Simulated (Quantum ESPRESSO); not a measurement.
## PrO: spin-resolved density of states

Where do the states of the two spins of PrO lie?

Program: Quantum ESPRESSO 7.5. Level of theory: PBE; plane waves with SSSP 1.3 efficiency PBE potentials, no spin-orbit coupling. Results are calculated unless marked as measured.

### 1. The starting structure

Symmetry: Fm-3m, No. 225, cubic system. Conventional cell: a = 5.079 Å, b = 5.079 Å, c = 5.079 Å, α = 90.00°, β = 90.00°, γ = 90.00°. Nearest to Pr lie 6 O at 2.54 Å. O has 6 Pr at 2.54 Å nearest. Farther neighbours and most contacts between anions are not listed.

The cell comes from Materials Project 2023-11-01, a database of computed structures, and need not be the stable phase.

### 2. The magnetic state

This state came out lowest in a comparison of starts that is told elsewhere.

Contents of pw.in:

```
&CONTROL
  calculation = 'scf'
  prefix = 'pwscf'
  outdir = './tmp'
  pseudo_dir = './pseudo'
  disk_io = 'low'
/
&SYSTEM
  ibrav = 0
  celldm(1) = 8
  nat = 4
  ntyp = 3
  ecutwfc = 55
  ecutrho = 440
  nbnd = 31
  occupations = 'smearing'
  smearing = 'fd'
  degauss = 0.00367493
  nspin = 2
  starting_magnetization(1) = 0.1538
  starting_magnetization(2) = -0.1538
  starting_magnetization(3) = 0
/
&ELECTRONS
  conv_thr = 8d-09
  electron_maxstep = 150
  mixing_beta = 0.3
/
ATOMIC_SPECIES
Pr1   140.9077 Pr.paw.z_13.atompaw.wentzcovitch.v1.2.upf
Pr2   140.9077 Pr.paw.z_13.atompaw.wentzcovitch.v1.2.upf
O      15.9990 O.pbe-n-kjpaw_psl.0.1.UPF
CELL_PARAMETERS alat
   0.0000000000000    0.5998384139518    0.5998384139518
   0.5998384139518    0.0000000000000    0.5998384139518
   1.1996768279036    1.1996768279036    0.0000000000000
ATOMIC_POSITIONS crystal
Pr1     0.0000000000    0.0000000000    0.0000000000
Pr2     0.0000000000    0.0000000000    0.5000000000
O       0.5000000000    0.5000000000    0.2500000000
O       0.5000000000    0.5000000000    0.7500000000
K_POINTS automatic
8 8 4 0 0 0
```

On the command line:

```
$ OMP_NUM_THREADS=1 mpirun -n 2 pw.x -nk 2 -in pw.in > pw.out
```

What it wrote:

```text
Program PWSCF v.7.5 starts

     file Pr.paw.z_13.atompaw.wentzcovitch.v1.2.upf: wavefunction(s)  6S 0P 5D 0D 0F renormalized
     file Pr.paw.z_13.atompaw.wentzcovitch.v1.2.upf: wavefunction(s)  6S 0P 5D 0D 0F renormalized
     file O.pbe-n-kjpaw_psl.0.1.UPF: wavefunction(s)  2P renormalized
     Message from routine setup:
     using ibrav=0 with symmetry is DISCOURAGED, use correct ibrav instead

     K-points division:     npool     =       2
     Subspace diagonalization in iterative solution of the eigenvalue problem:

     bravais-lattice index     =            0
     lattice parameter (alat)  =       8.0000  a.u.
     unit-cell volume          =     442.0107 (a.u.)^3
     number of atoms/cell      =            4
     number of atomic types    =            3
     number of electrons       =        38.00
     number of Kohn-Sham states=           31
     kinetic-energy cutoff     =      55.0000  Ry
     charge density cutoff     =     440.0000  Ry
     scf convergence threshold =      8.0E-09
     mixing beta               =       0.3000
     number of iterations used =            8  plain     mixing
     Exchange-correlation= SLA  PW   PBX  PBC
                           (   1   4   3   4   0   0   0)

     celldm(1)=   8.000000  celldm(2)=   0.000000  celldm(3)=   0.000000
     celldm(4)=   0.000000  celldm(5)=   0.000000  celldm(6)=   0.000000

     crystal axes: (cart. coord. in units of alat)
               a(1) = (   0.000000   0.599838   0.599838 )
               a(2) = (   0.599838   0.000000   0.599838 )
               a(3) = (   1.199677   1.199677   0.000000 )

     reciprocal axes: (cart. coord. in units 2 pi/alat)
               b(1) = ( -0.833558  0.833558  0.833558 )
               b(2) = (  0.833558 -0.833558  0.833558 )
               b(3) = (  0.416779  0.416779 -0.416779 )

     PseudoPot. # 1 for Pr read from file:
     Pr.paw.z_13.atompaw.wentzcovitch.v1.2.upf
     Pseudo is Projector augmented-wave + core cor, Zval = 13.0

     PseudoPot. # 2 for Pr read from file:
     Pr.paw.z_13.atompaw.wentzcovitch.v1.2.upf
     Pseudo is Projector augmented-wave + core cor, Zval = 13.0

     PseudoPot. # 3 for O  read from file:
     O.pbe-n-kjpaw_psl.0.1.UPF
     Pseudo is Projector augmented-wave + core cor, Zval =  6.0

     atomic species   valence    mass     pseudopotential
     Pr1              13.00   140.90770     Pr( 1.00)
     Pr2              13.00   140.90770     Pr( 1.00)
     O                 6.00    15.99900     O ( 1.00)

     Starting magnetic structure
     atomic species   magnetization
     Pr1             0.154
     Pr2            -0.154
     O               0.000

     12 Sym. Ops., with inversion, found

   Cartesian axes

     site n.     atom                  positions (alat units)
         1        Pr1    tau(   1) = (   0.0000000   0.0000000   0.0000000  )
         2        Pr2    tau(   2) = (   0.5998384   0.5998384   0.0000000  )
         3        O      tau(   3) = (   0.5998384   0.5998384   0.5998384  )
         4        O      tau(   4) = (   1.1996768   1.1996768   0.5998384  )

     number of k points=    35  Fermi-Dirac smearing, width (Ry)=  0.0037
                       cart. coord. in units 2pi/alat
        k(    1) = (   0.0000000   0.0000000   0.0000000), wk =   0.0039062
        k(    2) = (   0.1041947   0.1041947  -0.1041947), wk =   0.0078125
        k(    3) = (  -0.2083895  -0.2083895   0.2083895), wk =   0.0039062
        k(    4) = (   0.1041947  -0.1041947   0.1041947), wk =   0.0234375
        k(    5) = (   0.2083895   0.0000000   0.0000000), wk =   0.0234375
        [... 30 further k-points ...]

     Dense  grid:    68767 G-vectors     FFT dimensions: (  45,  45,  96)

     Smooth grid:    24263 G-vectors     FFT dimensions: (  36,  36,  72)

     Generating pointlists ...
     new r_m :   0.2474 (alat units)  1.9795 (a.u.) for type    1
     new r_m :   0.2474 (alat units)  1.9795 (a.u.) for type    2
     new r_m :   0.2474 (alat units)  1.9795 (a.u.) for type    3

     Initial potential from superposition of free atoms

     starting charge      37.9852, renormalised to      38.0000
     Starting wfcs are   72 randomized atomic wfcs
     Checking if some PAW data can be deallocated...

     Self-consistent Calculation

     iteration #  1     ecut=    55.00 Ry     beta= 0.30
     Davidson diagonalization with overlap
     ethr =  1.00E-02,  avg # of iterations =  1.1

     total energy              =   -1100.14183437 Ry
     estimated scf accuracy    <       1.14216365 Ry

     total magnetization       =     0.80 Bohr mag/cell
     absolute magnetization    =     3.47 Bohr mag/cell

     iteration #  2     ecut=    55.00 Ry     beta= 0.30
     Davidson diagonalization with overlap
     ethr =  3.01E-03,  avg # of iterations =  3.9

     total energy              =   -1099.93644132 Ry
     estimated scf accuracy    <      17.06368723 Ry

     total magnetization       =    -5.92 Bohr mag/cell
     absolute magnetization    =     5.99 Bohr mag/cell

     [... further iterations left out ...]

     iteration # 36     ecut=    55.00 Ry     beta= 0.30
     Davidson diagonalization with overlap
     ethr =  9.37E-11,  avg # of iterations =  5.9

     total energy              =   -1100.56582990 Ry
     estimated scf accuracy    <       0.00000010 Ry

     total magnetization       =     0.00 Bohr mag/cell
     absolute magnetization    =     4.56 Bohr mag/cell

     iteration # 37     ecut=    55.00 Ry     beta= 0.30
     Davidson diagonalization with overlap
     ethr =  9.37E-11,  avg # of iterations =  4.6

     Magnetic moment per site  (integrated on atomic sphere of radius R)
     atom   1 (R=0.247)  charge=  9.1430  magn=  1.9928
     atom   2 (R=0.247)  charge=  9.1431  magn= -1.9928
     atom   3 (R=0.247)  charge=  6.4856  magn= -0.0000
     atom   4 (R=0.247)  charge=  6.4856  magn= -0.0000

     End of self-consistent calculation

     [... lines left out ...]
     the Fermi energy is    15.1809 ev

!    total energy              =   -1100.56582991 Ry
     total all-electron energy =     -1318.259615 Ry
     estimated scf accuracy    <          4.8E-09 Ry
     smearing contrib. (-TS)   =      -0.00464397 Ry
     internal energy E=F+TS    =   -1100.56118594 Ry

     The total energy is F=E-TS. E is the sum of the following terms:
     one-electron contribution =     -12.08471943 Ry
     hartree contribution      =      40.30328584 Ry
     xc contribution           =     -39.41914600 Ry
     ewald contribution        =    -231.29042535 Ry
     one-center paw contrib.   =    -858.07018101 Ry

     total magnetization       =     0.00 Bohr mag/cell
     absolute magnetization    =     4.56 Bohr mag/cell

     convergence has been achieved in  37 iterations

=------------------------------------------------------------------------------=
   JOB DONE.
=------------------------------------------------------------------------------=
```

Elapsed: 5.5 min, on 2 MPI ranks of Intel Xeon Platinum 8375C at 2.90GHz (Ice Lake), shared host; peak memory 0.96 GiB; 11 min of CPU time.

Spin moment in the atom's sphere by atom:

```csv
atom,spin moment in the atom's sphere (μB)
Pr1,1.99
Pr2,-1.99
O3,0.00
O4,0.00
```

Read from the output:

| Quantity | Value |
| --- | --- |
| smearing term TS | 0.06318 eV |
| magnetization | 0 μB |
| absolute magnetization | 4.555 μB |
| final state | antiferromagnetic |

### 3. Post-processing

Contents of projwfc.in:

```
&PROJWFC
  prefix = 'pwscf'
  outdir = './tmp'
  filpdos = 'pdos'
  ngauss = 0
  degauss = 0.01
  DeltaE = 0.05
  Emin = 6.18
  Emax = 20.18
/
```

On the command line:

```
$ OMP_NUM_THREADS=1 mpirun -n 2 projwfc.x -nk 2 -in projwfc.in > projwfc.out
```

What it wrote:

```text
[banner, memory and clock lines left out]
Program PROJWFC v.7.5 starts

     [... lines left out ...]
     file Pr.paw.z_13.atompaw.wentzcovitch.v1.2.upf: wavefunction(s)  6S 0P 5D 0D 0F renormalized
     file Pr.paw.z_13.atompaw.wentzcovitch.v1.2.upf: wavefunction(s)  6S 0P 5D 0D 0F renormalized
     file O.pbe-n-kjpaw_psl.0.1.UPF: wavefunction(s)  2P renormalized

     IMPORTANT: XC functional enforced from input :
     Exchange-correlation= PBE
                           (   1   4   3   4   0   0   0)
     Any further DFT definition will be discarded
     Please, verify this is what you really want

     G-vector sticks info

     Gaussian broadening (read from input): ngauss,degauss=   0    0.010000

     Calling projwave ....

  Problem Sizes
  natomwfc =           72
  nbnd     =           31
  nkstot   =           70
  npwx     =         3062
  nkb      =           80

     Atomic states used for projection
     (read from pseudopotential files):

     state #   1: atom   1 (Pr1), wfc  1 (l=0 m= 1)
     state #   2: atom   1 (Pr1), wfc  2 (l=0 m= 1)
     state #   3: atom   1 (Pr1), wfc  3 (l=1 m= 1)
     state #   4: atom   1 (Pr1), wfc  3 (l=1 m= 2)
     state #   5: atom   1 (Pr1), wfc  3 (l=1 m= 3)
     state #   6: atom   1 (Pr1), wfc  4 (l=1 m= 1)
     state #   7: atom   1 (Pr1), wfc  4 (l=1 m= 2)
     state #   8: atom   1 (Pr1), wfc  4 (l=1 m= 3)
     state #   9: atom   1 (Pr1), wfc  5 (l=2 m= 1)
     state #  10: atom   1 (Pr1), wfc  5 (l=2 m= 2)
     state #  11: atom   1 (Pr1), wfc  5 (l=2 m= 3)
     state #  12: atom   1 (Pr1), wfc  5 (l=2 m= 4)
     state #  13: atom   1 (Pr1), wfc  5 (l=2 m= 5)
     state #  14: atom   1 (Pr1), wfc  6 (l=2 m= 1)
     state #  15: atom   1 (Pr1), wfc  6 (l=2 m= 2)
     state #  16: atom   1 (Pr1), wfc  6 (l=2 m= 3)
     state #  17: atom   1 (Pr1), wfc  6 (l=2 m= 4)
     state #  18: atom   1 (Pr1), wfc  6 (l=2 m= 5)
     state #  19: atom   1 (Pr1), wfc  7 (l=3 m= 1)
     state #  20: atom   1 (Pr1), wfc  7 (l=3 m= 2)
     state #  21: atom   1 (Pr1), wfc  7 (l=3 m= 3)
     state #  22: atom   1 (Pr1), wfc  7 (l=3 m= 4)
     state #  23: atom   1 (Pr1), wfc  7 (l=3 m= 5)
     state #  24: atom   1 (Pr1), wfc  7 (l=3 m= 6)
[...]
state #  49: atom   2 (Pr2), wfc  6 (l=2 m= 4)
     state #  50: atom   2 (Pr2), wfc  6 (l=2 m= 5)
     state #  51: atom   2 (Pr2), wfc  7 (l=3 m= 1)
     state #  52: atom   2 (Pr2), wfc  7 (l=3 m= 2)
     state #  53: atom   2 (Pr2), wfc  7 (l=3 m= 3)
     state #  54: atom   2 (Pr2), wfc  7 (l=3 m= 4)
     state #  55: atom   2 (Pr2), wfc  7 (l=3 m= 5)
     state #  56: atom   2 (Pr2), wfc  7 (l=3 m= 6)
     state #  57: atom   2 (Pr2), wfc  7 (l=3 m= 7)
     state #  58: atom   2 (Pr2), wfc  8 (l=3 m= 1)
     state #  59: atom   2 (Pr2), wfc  8 (l=3 m= 2)
     state #  60: atom   2 (Pr2), wfc  8 (l=3 m= 3)
     state #  61: atom   2 (Pr2), wfc  8 (l=3 m= 4)
     state #  62: atom   2 (Pr2), wfc  8 (l=3 m= 5)
     state #  63: atom   2 (Pr2), wfc  8 (l=3 m= 6)
     state #  64: atom   2 (Pr2), wfc  8 (l=3 m= 7)
     state #  65: atom   3 (O  ), wfc  1 (l=0 m= 1)
     state #  66: atom   3 (O  ), wfc  2 (l=1 m= 1)
     state #  67: atom   3 (O  ), wfc  2 (l=1 m= 2)
     state #  68: atom   3 (O  ), wfc  2 (l=1 m= 3)
     state #  69: atom   4 (O  ), wfc  1 (l=0 m= 1)
     state #  70: atom   4 (O  ), wfc  2 (l=1 m= 1)
     state #  71: atom   4 (O  ), wfc  2 (l=1 m= 2)
     state #  72: atom   4 (O  ), wfc  2 (l=1 m= 3)

 [... projections of the bands left out ...]

Lowdin Charges:

     Atom #   1: total charge =  12.9230, s =  2.1348, p =  5.7576, d =  2.1918, f =  2.8388
                 spin up      =   7.5842, s =  1.0706,
                 spin up      =   7.5842, p =  2.8808, pz=  0.9603, px=  0.9603, py=  0.9603,
                 spin up      =   7.5842, d =  1.1729, dz2=  0.2021, dxz=  0.2562, dyz=  0.2562, dx2-y2=  0.2021, dxy=  0.2562,
                 spin up      =   7.5842, f =  2.4599, fz3=  0.3218, fxz2=  0.3787, fyz2=  0.3787, fzx2-zy2=  0.4128, fxyz=  0.2560, fx3-3xy2=  0.3559, f3yx2-y3=  0.3559,
                 spin down    =   5.3388, s =  1.0642,
                 spin down    =   5.3388, p =  2.8768, pz=  0.9589, px=  0.9589, py=  0.9589,
                 spin down    =   5.3388, d =  1.0189, dz2=  0.1938, dxz=  0.2104, dyz=  0.2104, dx2-y2=  0.1938, dxy=  0.2104,
                 spin down    =   5.3388, f =  0.3790, fz3=  0.0648, fxz2=  0.0494, fyz2=  0.0494, fzx2-zy2=  0.0402, fxyz=  0.0640, fx3-3xy2=  0.0556, f3yx2-y3=  0.0556,
                 polarization =   2.2454, s =  0.0064, p =  0.0041, d =  0.1541, f =  2.0809
     Atom #   2: total charge =  12.9231, s =  2.1348, p =  5.7576, d =  2.1918, f =  2.8389
                 spin up      =   5.3389, s =  1.0642,
                 spin up      =   5.3389, p =  2.8768, pz=  0.9589, px=  0.9589, py=  0.9589,
                 spin up      =   5.3389, d =  1.0189, dz2=  0.1938, dxz=  0.2104, dyz=  0.2104, dx2-y2=  0.1938, dxy=  0.2104,
                 spin up      =   5.3389, f =  0.3790, fz3=  0.0648, fxz2=  0.0494, fyz2=  0.0494, fzx2-zy2=  0.0402, fxyz=  0.0640, fx3-3xy2=  0.0556, f3yx2-y3=  0.0556,
                 spin down    =   7.5842, s =  1.0706,
                 spin down    =   7.5842, p =  2.8809, pz=  0.9603, px=  0.9603, py=  0.9603,
                 spin down    =   7.5842, d =  1.1729, dz2=  0.2021, dxz=  0.2562, dyz=  0.2562, dx2-y2=  0.2021, dxy=  0.2562,
                 spin down    =   7.5842, f =  2.4599, fz3=  0.3221, fxz2=  0.3785, fyz2=  0.3785, fzx2-zy2=  0.4124, fxyz=  0.2564, fx3-3xy2=  0.3560, f3yx2-y3=  0.3560,
                 polarization =  -2.2453, s = -0.0064, p = -0.0041, d = -0.1540, f = -2.0809
     Atom #   3: total charge =   6.0573, s =  1.5713, p =  4.4860, d =  0.0000, f =  0.0000
                 spin up      =   3.0286, s =  0.7856,
                 spin up      =   3.0286, p =  2.2430, pz=  0.7477, px=  0.7477, py=  0.7477,
                 spin up      =   3.0286, d =  0.0000, dz2=  0.0000, dxz=  0.0000, dyz=  0.0000, dx2-y2=  0.0000, dxy=  0.0000,
                 spin up      =   3.0286, f =  0.0000, fz3=  0.0000, fxz2=  0.0000, fyz2=  0.0000, fzx2-zy2=  0.0000, fxyz=  0.0000, fx3-3xy2=  0.0000, f3yx2-y3=  0.0000,
                 spin down    =   3.0287, s =  0.7856,
                 spin down    =   3.0287, p =  2.2430, pz=  0.7477, px=  0.7477, py=  0.7477,
                 spin down    =   3.0287, d =  0.0000, dz2=  0.0000, dxz=  0.0000, dyz=  0.0000, dx2-y2=  0.0000, dxy=  0.0000,
                 spin down    =   3.0287, f =  0.0000, fz3=  0.0000, fxz2=  0.0000, fyz2=  0.0000, fzx2-zy2=  0.0000, fxyz=  0.0000, fx3-3xy2=  0.0000, f3yx2-y3=  0.0000,
                 polarization =  -0.0000, s = -0.0000, p = -0.0000, d =  0.0000, f =  0.0000
     Atom #   4: total charge =   6.0573, s =  1.5713, p =  4.4860, d =  0.0000, f =  0.0000
                 spin up      =   3.0286, s =  0.7856,
                 spin up      =   3.0286, p =  2.2430, pz=  0.7477, px=  0.7477, py=  0.7477,
                 spin up      =   3.0286, d =  0.0000, dz2=  0.0000, dxz=  0.0000, dyz=  0.0000, dx2-y2=  0.0000, dxy=  0.0000,
                 spin up      =   3.0286, f =  0.0000, fz3=  0.0000, fxz2=  0.0000, fyz2=  0.0000, fzx2-zy2=  0.0000, fxyz=  0.0000, fx3-3xy2=  0.0000, f3yx2-y3=  0.0000,
                 spin down    =   3.0287, s =  0.7856,
                 spin down    =   3.0287, p =  2.2430, pz=  0.7477, px=  0.7477, py=  0.7477,
                 spin down    =   3.0287, d =  0.0000, dz2=  0.0000, dxz=  0.0000, dyz=  0.0000, dx2-y2=  0.0000, dxy=  0.0000,
                 spin down    =   3.0287, f =  0.0000, fz3=  0.0000, fxz2=  0.0000, fyz2=  0.0000, fzx2-zy2=  0.0000, fxyz=  0.0000, fx3-3xy2=  0.0000, f3yx2-y3=  0.0000,
                 polarization =  -0.0000, s = -0.0000, p = -0.0000, d =  0.0000, f =  0.0000
     Spilling Parameter:   0.0010
```

It took 7.2 s on 2 MPI ranks; peak memory 0.37 GiB; 14 s of CPU time.

The density of states has structure finer than the step of the table below, so its rows give means over 0.5 eV, whole bins alone (the curve runs from -9.00 to 2.75 eV). Peaks (eV: height): up -4.40: 4.27, -0.25: 6.77, 0.50: 8.82, 1.55: 9.33; down -4.40: 4.27, -0.25: 6.77, 0.50: 8.82, 1.55: 9.33; Pr1 f up -0.25: 5.92, 0.50: 7.8; Pr1 f down 1.65: 8.07; Pr2 f up 1.65: 8.06.

Gaussian broadening of 0.136 eV on the SCF mesh. Density of states against energy, zero at the Fermi level; means over each step; 7 of 8 lines; values in states/eV/cell:

```csv
energy (eV),up,down,Pr1 f up,Pr1 f down,Pr2 f up,Pr2 f down,O3 p up
-7.0,0,0,0,0,0,0,0
-6.5,0.0295,0.0295,2.6e-5,2.6e-5,2.6e-5,2.6e-5,0.00874
-6.0,0.953,0.953,0.00664,0.00542,0.00542,0.00664,0.302
-5.5,3.28,3.28,0.0361,0.0283,0.0283,0.0361,1.13
-5.0,2.94,2.94,0.0495,0.0355,0.0355,0.0495,1.06
-4.5,3.64,3.64,0.0979,0.0693,0.0693,0.0979,1.36
-4.0,1.15,1.15,0.0200,0.0141,0.0142,0.0200,0.455
-3.5,0.00602,0.00602,2.0e-5,1.5e-5,1.5e-5,2.0e-5,0.00261
-3.0,0,0,0,0,0,0,0
-2.5,0,0,0,0,0,0,0
-2.0,0.0237,0.0237,1.0e-4,4.1e-5,4.1e-5,1.0e-4,1.5e-5
-1.5,0.235,0.235,0.0129,0.00454,0.00454,0.0129,0.00225
-1.0,0.535,0.536,0.0937,0.0214,0.0214,0.0937,0.00551
-0.5,2.66,2.66,1.92,0.0907,0.0907,1.92,0.0101
0.0,5.17,5.17,4.56,0.133,0.133,4.56,0.0334
0.5,6.41,6.41,5.51,0.328,0.328,5.51,0.0441
1.0,2.55,2.55,0.949,0.995,0.996,0.947,0.0305
1.5,8.09,8.09,0.390,6.77,6.77,0.390,0.0689
2.0,4.12,4.13,0.0675,3.37,3.39,0.0678,0.0771
```

### 4. Results

```yaml
state: antiferromagnetic
largest_moment_in_a_sphere: 1.99 μB
```

In words: The most distinct maxima of the density of states (up) lie at -4.40, -0.25, 0.50 and 1.55 eV, the highest at 1.55 eV. These are Kohn–Sham states without spin–orbit coupling, on the mesh of the self-consistent run. The moments are opposed on like sites, so the totals of the two spins are equal and the projections on single atoms show the splitting. Open 4f shells have many stationary orbital fillings, so the state need not be the lowest, and spin-only moments miss the orbital part. Without a U the 4f states are treated as itinerant, which they seldom are.

[Logs and program files are shortened in this print: banners, set-up blocks, solver, clock and traceback lines can be left out without a mark of their own.]

[Logs are printed without paths, hosts, clocks, repeated set-up lines and the standing remarks that a program may print on its own settings, such as how far it seeks lower states.]

[Hosts, paths, dates, database ids (printed as entryN), source tags and the programs' standing remarks are cut or masked in the printed files.]

[Where a cell is said to come from a database of computed structures, the database is the Materials Project.]
